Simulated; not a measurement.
# Band gap of LuBi2O4Cl (P4/mmm) from density functionals to GW, part 2 of 2

Wanted: a ladder of band gaps for LuBi2O4Cl (P4/mmm), from density functionals to G0W0.

Density functionals, hybrids and G0W0, plane waves, PAW. Known limits of the many-body steps: finite bands, screening cutoff and k mesh; no spin-orbit coupling in G0W0.

So far. Step 4 (HSE06 on the 4×4×2 mesh): Over mesh and listed points the gap is 2.474 eV, from k = (0.000, 0.500, 0.500) to k = Γ. The least direct gap found is 2.690 eV, at k = Γ. HSE06 against r2SCAN: 2.474 − 1.716 = +0.758 eV. The runs also differ in mesh (6×6×4 and 4×4×2) and plane-wave cutoff (500 eV and 420 eV), and the valence top lies at another k point, so how much of this comes from the functional alone is not known. The program's warnings for this run: metallic iterate.

In doubt: one-shot GW on d or f shells is unsure (steps 6, 7, 8), so the values of those runs are not to be relied on; masses and optical values from hybrid runs of this build are listed as unsure (steps 7, 8), which bears on the screening that GW takes from such a start.

### 6. G0W0@r2SCAN, 6×6×2 mesh, 2177 empty bands, screening to 380 eV, hard PAW files

G0W0 replaces the xc potential by a self-energy built once from the orbitals of the start. Levels are corrected in the window of bands that the input names, at points of the mesh.

This step: G0W0 on r2SCAN, plane waves, PAW.

Input file input.yaml:

```yaml
crystal:
  lattice:
    - [3.8232, 0.0, 0.0]
    - [0.0, 3.8232, 0.0]
    - [0.0, 0.0, 8.856]
  atoms:
    - { symbol: Lu, position: [0.0, 0.0, 0.0] }
    - { symbol: Bi, position: [0.5, 0.5, 0.7193] }
    - { symbol: Bi, position: [0.5, 0.5, 0.2807] }
    - { symbol: Cl, position: [0.0, 0.0, 0.5] }
    - { symbol: O, position: [0.5, 0.0, 0.848] }
    - { symbol: O, position: [0.0, 0.5, 0.848] }
    - { symbol: O, position: [0.5, 0.0, 0.152] }
    - { symbol: O, position: [0.0, 0.5, 0.152] }
kpoints:
  mp_grid: { grid: [6, 6, 2] }
hamiltonian:
  xc: r2scan
  pseudopotentials: { kind: paw, source: dft }
scf:
  occupations: { method: fixed }
gw:
  n_empty_bands: 2177
  ecut_chi: 380
  qp_bands: [v2, c2]
  qp_kpoints: band_edges
  screening: { model: contour_deformation }
```

The run is started by

```sh
> dft run input.yaml --threads 4 --pin off --max-ram 138240MiB --backend cuda --events-out ev --progress --plain --runs-dir out --devices 1 --max-vram 26GiB
```

Numbers of over 12 decimals in the logs are rounded to 6 here.

Output:

```text
GPUs: using 1 of 1 available (devices: 1).
[...]
GPU FFT provider: cuFFT
GPU libraries: cuBLAS 13.8.2, cuFFT 12.4.0, cuSOLVER 12.3.4
Crystal: 8 atoms, lattice volume = 129.447 Å³
Basis set: ecut = 1050 eV, 10035 PW (Γ), exchange–correlation on 192×192×432 points (64 copies of the dense FFT grid, shifted against one another)
Bands: 62, of which v1, the nominal top of the filled ones, is band 51 counted from 1 (50 counted from 0)
[...]
1    53     14.3162   -10.3986    -3.7896   -14.3437  0.8210    14.4719    14.4716  root
[...]
19    50      9.7654   -26.0475     3.4782   -21.9624  0.7476     9.1533     9.1584  root
    19    51     10.5559   -34.6422     5.2093   -28.4457  0.7533     9.5546     9.5687  root
    19    52     14.5734   -10.2743    -3.6994   -14.2450  0.8150    14.8454    14.8447  root
    19    53     14.5734   -10.2743    -3.6994   -14.2450  0.8150    14.8454    14.8447  root
[key lines of the parts left out:]
SCF converged after 10 iterations
Free energy (F): -50294.040664 eV
Fermi energy:    10.555948 eV
```

The job ended after 9.5 min (1 × NVIDIA H100 80GB HBM3 (shared by 3 runs) with 4 threads of AMD EPYC 7R13 (Zen 3), shared host; peak memory 28 GiB).

Numbers from this step:

```yaml
bands_summed: 2228
rpa_eps_infinity_on_this_mesh_eigenvalues: 4.543, 4.904, 4.904
plane_waves_in_the_screening_matrix: 2189
g0w0_gap_over_the_corrected_points: 2.780 eV
k_of_the_valence_top: -0.5, -0.5, 0
k_of_the_conduction_bottom: 0, 0, 0
starting_gap_on_the_mesh: 1.724 eV
z_at_the_valence_top: 0.7533
z_at_the_conduction_bottom: 0.8326
least_direct_g0w0_gap_over_the_corrected_points: 2.903 eV
```

Over 16 of 20 irreducible mesh points the G0W0 gap is 2.780 eV, from k = (-0.500, -0.500, 0.000) to k = Γ. The r2SCAN gap of this run on the mesh is 1.724 eV. The two states that bound the G0W0 gap lie that far apart at the start, so the correction of the gap is 2.780 − 1.724 = +1.056 eV.

### 7. G0W0@HSE06, 6×6×2 mesh, 769 empty bands, screening to 190 eV, hard PAW files

This step: G0W0 on HSE06, plane waves, PAW.

input.yaml: that of step 6 with these lines changed.

```diff
@@ -17,3 +17,3 @@
 hamiltonian:
-  xc: r2scan
+  xc: hse06
   pseudopotentials: { kind: paw, source: dft }
@@ -22,4 +22,4 @@
 gw:
-  n_empty_bands: 2177
-  ecut_chi: 380
+  n_empty_bands: 769
+  ecut_chi: 190.0
   qp_bands: [v2, c2]
```

Output:

```text
GPUs: using 1 of 1 available (devices: 1).
[...]
GPU FFT provider: cuFFT
GPU libraries: cuBLAS 13.8.2, cuFFT 12.4.0, cuSOLVER 12.3.4
Crystal: 8 atoms, lattice volume = 129.447 Å³
Basis set: ecut = 930 eV, 8345 PW (Γ)
Bands: 62, of which v1, the nominal top of the filled ones, is band 51 counted from 1 (50 counted from 0)
Symmetry: 16 space group operations
[...]
k-points: 20 of 72
[...]
1    52     12.9424   -10.4372    -3.4951   -14.1636  0.8414    13.1739    13.1735  root
     1    53     14.5233   -10.1720    -3.6336   -13.9744  0.8367    14.6923    14.6920  root
[...]
19    50      9.1763   -26.0223     3.5382   -22.5065  0.7713     9.1987     9.1987  root
    19    51      9.6331   -29.7696     4.5590   -25.1718  0.7738     9.5942     9.5942  root
    19    52     14.7411    -9.9253    -3.5237   -13.7422  0.8313    15.0349    15.0343  root
    19    53     14.7411    -9.9253    -3.5237   -13.7422  0.8313    15.0349    15.0343  root
[key lines of the parts left out:]
Free energy (F): -50254.511956 eV
Fermi energy:    9.887294 eV
```

Wall time 7.7 min (1 × NVIDIA H100 80GB HBM3 (shared by 3 runs) with 4 threads); peak memory 9.9 GiB.

Numbers from this step:

| Item | Value |
| --- | --- |
| bands summed | 820 |
| RPA ε∞ on this mesh (eigenvalues) | 4.053, 4.396, 4.396 |
| plane waves in the screening matrix | 767 |
| G0W0 gap over the corrected points | 2.924 eV |
| k of the valence top | -0.5, -0.5, 0 |
| k of the conduction bottom | 0, 0, 0 |
| starting gap on the mesh | 2.477 eV |
| Z at the valence top | 0.7738 |
| Z at the conduction bottom | 0.8464 |
| least direct G0W0 gap over the corrected points | 3.028 eV |

Over 16 of 20 irreducible mesh points the G0W0 gap is 2.924 eV, from k = (-0.500, -0.500, 0.000) to k = Γ. The HSE06 gap of this run on the mesh is 2.477 eV. Other states bound it: the two that bound the G0W0 gap lie 2.731 eV apart in HSE06, so state for state the correction is 2.924 − 2.731 = +0.193 eV, while gap against gap it is 2.924 − 2.477 = +0.447 eV. G0W0@HSE06 against G0W0@r2SCAN with 820 bands (a further run, in the table below): 2.924 − 2.637 = +0.287 eV. The runs also differ in plane-wave cutoff (1050 eV and 930 eV), so how much of this comes from the start alone is not known. The program's warnings for this run: metallic iterate.

### 8. G0W0@PBE0, 6×6×2 mesh, 769 empty bands, screening to 190 eV, hard PAW files

This step: G0W0 on PBE0, plane waves, PAW.

input.yaml: that of step 7 with these lines changed.

```diff
@@ -17,3 +17,3 @@
 hamiltonian:
-  xc: hse06
+  xc: pbe0
   pseudopotentials: { kind: paw, source: dft }
```

Output:

```text
GPUs: using 1 of 1 available (devices: 1).
[...]
GPU FFT provider: cuFFT
GPU libraries: cuBLAS 13.8.2, cuFFT 12.4.0, cuSOLVER 12.3.4
Crystal: 8 atoms, lattice volume = 129.447 Å³
Basis set: ecut = 930 eV, 8345 PW (Γ)
Bands: 62, of which v1, the nominal top of the filled ones, is band 51 counted from 1 (50 counted from 0)
Symmetry: 16 space group operations
[...]
k-points: 20 of 72
[...]
1    52     13.2687   -10.3998    -3.4297   -13.8105  0.8508    13.2497    13.2497  root
     1    53     14.8708   -10.1343    -3.5537   -13.5937  0.8469    14.7766    14.7766  root
[...]
19    50      8.7888   -26.0368     3.4171   -22.9087  0.7834     9.0771     9.0778  root
    19    51      9.2479   -29.7812     4.4200   -25.5740  0.7853     9.4602     9.4606  root
    19    52     15.0894    -9.8960    -3.4389   -13.3680  0.8414    15.1225    15.1225  root
    19    53     15.0894    -9.8960    -3.4389   -13.3680  0.8414    15.1225    15.1225  root
[key lines of the parts left out:]
Free energy (F): -50246.554249 eV
Fermi energy:    9.523245 eV
```

Wall time 8.6 min (1 × NVIDIA H100 80GB HBM3 (shared by 3 runs) with 4 threads); peak memory 9.8 GiB; 17 min of CPU time.

This step gave:

| Quantity | Value |
| --- | --- |
| bands summed | 820 |
| RPA ε∞ on this mesh (eigenvalues) | 3.796, 4.114, 4.114 |
| plane waves in the screening matrix | 767 |
| G0W0 gap over the corrected points | 3.132 eV |
| k of the valence top | -0.5, -0.5, 0 |
| k of the conduction bottom | 0, 0, 0 |
| starting gap on the mesh | 3.154 eV |
| Z at the valence top | 0.7853 |
| Z at the conduction bottom | 0.8554 |
| least direct G0W0 gap over the corrected points | 3.215 eV |

Over 16 of 20 irreducible mesh points the G0W0 gap is 3.132 eV, from k = (-0.500, -0.500, 0.000) to k = Γ. The PBE0 gap of this run on the mesh is 3.154 eV. Other states bound it: the two that bound the G0W0 gap lie 3.429 eV apart in PBE0, so state for state the correction is 3.132 − 3.429 = −0.297 eV, while gap against gap it is 3.132 − 3.154 = −0.022 eV. G0W0@PBE0 against G0W0@HSE06 with 820 bands: 3.132 − 2.924 = +0.208 eV, with the same mesh, files and cutoffs, and both edges at the same k points. The program's warnings for this run: coarse exchange mesh; metallic iterate.

### 9. Gap and time by level

Each gap is the least one over the points named; times are wall times on shared hosts, not benchmarks. A G0W0 time includes the run's own self-consistent start. Runs with listed points see these and the mesh alone, so an edge that moves elsewhere is missed. Rows marked * are further runs, not shown as steps, whose inputs differ from the G0W0 step on the same start in the columns given; solver thresholds can differ too. Symmetry makes (0.500, 0.500, 0.000) and (-0.500, -0.500, 0.000) one point. Symmetry makes (0.000, 0.500, 0.500) and (0.000, -0.500, -0.500) one point.

| level | mesh | files, cutoff | bands summed, screening | points | gap (eV) | valence top | conduction bottom | least direct gap (eV) | time |
| --- | --- | --- | --- | --- | --- | --- | --- | --- | --- |
| r2SCAN | 6×6×4 | soft_1 PAW, 500 eV | - | mesh and path | 1.716 | (0.500, 0.500, 0.000) | Γ | 2.021 | 6.5 s |
| r2SCAN+SOC | 6×6×4 | soft_1 PAW, 500 eV | - | mesh and listed points | 1.524 | (0.500, 0.500, 0.000) | Γ | 1.813 | 22 s |
| HSE06 | 4×4×2 | soft_1 PAW, 420 eV | - | mesh and listed points | 2.474 | (0.000, 0.500, 0.500) | Γ | 2.690 | 20 s |
| HSE06+SOC | 4×4×2 | soft_1 PAW, 420 eV | - | mesh and listed points | 2.268 | (0.000, 0.500, 0.500) | Γ | 2.493 | 58 s |
| G0W0@r2SCAN* | 6×6×2 | hard PAW, 1050 eV | 390, 110 eV | all 20 irreducible mesh points | 2.517 | (0.000, -0.500, -0.500) | Γ | 2.666 | 1.7 min |
| G0W0@r2SCAN* | 6×6×2 | hard PAW, 1050 eV | 820, 190 eV | 18 of 20 irreducible mesh points | 2.637 | (-0.500, -0.500, 0.000) | Γ | 2.764 | 3.4 min |
| G0W0@r2SCAN* | 6×6×2 | hard PAW, 1050 eV | 1355, 270 eV | 18 of 20 irreducible mesh points | 2.711 | (-0.500, -0.500, 0.000) | Γ | 2.841 | 4.3 min |
| G0W0@r2SCAN | 6×6×2 | hard PAW, 1050 eV | 2228, 380 eV | 16 of 20 irreducible mesh points | 2.780 | (-0.500, -0.500, 0.000) | Γ | 2.903 | 9.5 min |
| G0W0@r2SCAN* | 8×8×4 | hard PAW, 1050 eV | 390, 110 eV | all 45 irreducible mesh points | 2.515 | (0.000, -0.500, -0.500) | Γ | 2.660 | 5.9 min |
| G0W0@HSE06 | 6×6×2 | hard PAW, 930 eV | 820, 190 eV | 16 of 20 irreducible mesh points | 2.924 | (-0.500, -0.500, 0.000) | Γ | 3.028 | 7.7 min |
| G0W0@PBE0 | 6×6×2 | hard PAW, 930 eV | 820, 190 eV | 16 of 20 irreducible mesh points | 3.132 | (-0.500, -0.500, 0.000) | Γ | 3.215 | 8.6 min |

### 10. Results

```
r2SCAN, over mesh and path                                             : 1.716 eV
r2SCAN+SOC, over mesh and listed points                                : 1.524 eV
HSE06, over mesh and listed points                                     : 2.474 eV
HSE06+SOC, over mesh and listed points                                 : 2.268 eV
G0W0@r2SCAN (2228 bands, 6×6×2), over 16 of 20 irreducible mesh points : 2.780 eV
G0W0@HSE06, over 16 of 20 irreducible mesh points                      : 2.924 eV
G0W0@PBE0, over 16 of 20 irreducible mesh points                       : 3.132 eV
known limits                                                           : finite bands, screening cutoff and k mesh; no spin-orbit coupling in G0W0
```

What this shows: The rows run from 1.524 eV (r2SCAN+SOC) to 3.132 eV (G0W0@PBE0). They differ in mesh, files, plane-wave cutoff, bands and screening cutoff of G0W0 and the points over which the gap was sought as well as in level, so only pairs that share these are like for like. r2SCAN+SOC against r2SCAN: 1.524 − 1.716 = −0.192 eV, with the same mesh, set of files (read in its fully relativistic form for the spin-orbit run) and cutoff, and both edges at the same k points. The spin-orbit run sees mesh and listed points alone, so its gap is an upper bound: the coupling can move an edge off these points, and the change over the zone, its sign included where it is small, is not known. HSE06+SOC against HSE06: 2.268 − 2.474 = −0.206 eV, with the same mesh, set of files (read in its fully relativistic form for the spin-orbit run) and cutoff, and both edges at the same k points. The spin-orbit run sees mesh and listed points alone, so its gap is an upper bound: the coupling can move an edge off these points, and the change over the zone, its sign included where it is small, is not known. G0W0@PBE0 against G0W0@HSE06 with 820 bands: 3.132 − 2.924 = +0.208 eV, with the same mesh, files and cutoffs, and both edges at the same k points. G0W0@r2SCAN (2228 bands, 6×6×2) moves the gap of its own start on the mesh by 2.780 − 1.724 = +1.056 eV, between the same two levels. Both edges that r2SCAN shows over mesh and path lie at k points where levels were corrected. Levels at other points were not corrected, so a lower G0W0 gap elsewhere in the zone is not ruled out. G0W0@HSE06 moves the gap of its own start on the mesh by 2.924 − 2.477 = +0.447 eV, with other states at the edges (they lie 2.731 eV apart at the start). Both edges that HSE06 shows over mesh and listed points lie at k points where levels were corrected. G0W0 has the valence top at another k point than that. Levels at other points were not corrected, so a lower G0W0 gap elsewhere in the zone is not ruled out. G0W0@PBE0 moves the gap of its own start on the mesh by 3.132 − 3.154 = −0.022 eV, with other states at the edges (they lie 3.429 eV apart at the start). No PBE0 run over points off the mesh is shown, so for G0W0@PBE0 the gap over the whole zone is not known. What spin-orbit coupling does to the G0W0 levels was not computed, so no sum with the G0W0 gap is formed. For G0W0@r2SCAN: from 390 bands and 110 eV to 2228 bands and 380 eV the gap moves by 2.780 − 2.517 = +0.263 eV (rung by rung 2.517, 2.637, 2.711, 2.780 eV); bands and screening cutoff rise together, so their parts are not told apart. The states that bound the gap change along the series, so no limit is drawn and it is not known. The other G0W0 rows are shown at one basis each (820 bands), so their distance from the limit is not known here. With the 8×8×4 mesh in place of the 6×6×2 mesh and all else as in the G0W0@r2SCAN row with 390 bands, the gap differs by 2.515 − 2.517 = −0.002 eV, and that of the start by 1.725 − 1.724 = +0.001 eV. For G0W0@HSE06: the program's warnings for this run: metallic iterate. For G0W0@PBE0: the program's warnings for this run: coarse exchange mesh; metallic iterate. The G0W0 runs are scalar-relativistic. The cell holds Lu; where the f levels lie against the gap was not analysed here. G0W0 is shown with one set of atomic data (hard PAW), so the error from the files is not known here.

[Paths, hosts, dates, memory and timing lines, banners, echoed tables and standing remarks are left out of the program output.]

[Logs are printed without paths, hosts, clocks, repeated set-up lines and the standing remarks that a program may print on its own settings, such as how far it seeks lower states.]

[Runs of the session that timed out or met a known fault of the program may be left out.]

[Cells called generated may have been cut or substituted from an entry of the Crystallography Open Database or the Materials Project.]

[Hosts, paths, dates, database ids (printed as entryN), source tags and the programs' standing remarks are cut or masked in the printed files.]

[Where an RPA ε∞ is given, it is that of the G0W0 mesh and is not shown converged in it. Names of k-points follow the symmetry that the program found, which can be lower than the space group named. Band edges on a path are those of the sampled points; other points can move an edge, and change direct to indirect where valleys lie close.]

[Hybrid gaps are those of their k-mesh and are not shown converged in it.]
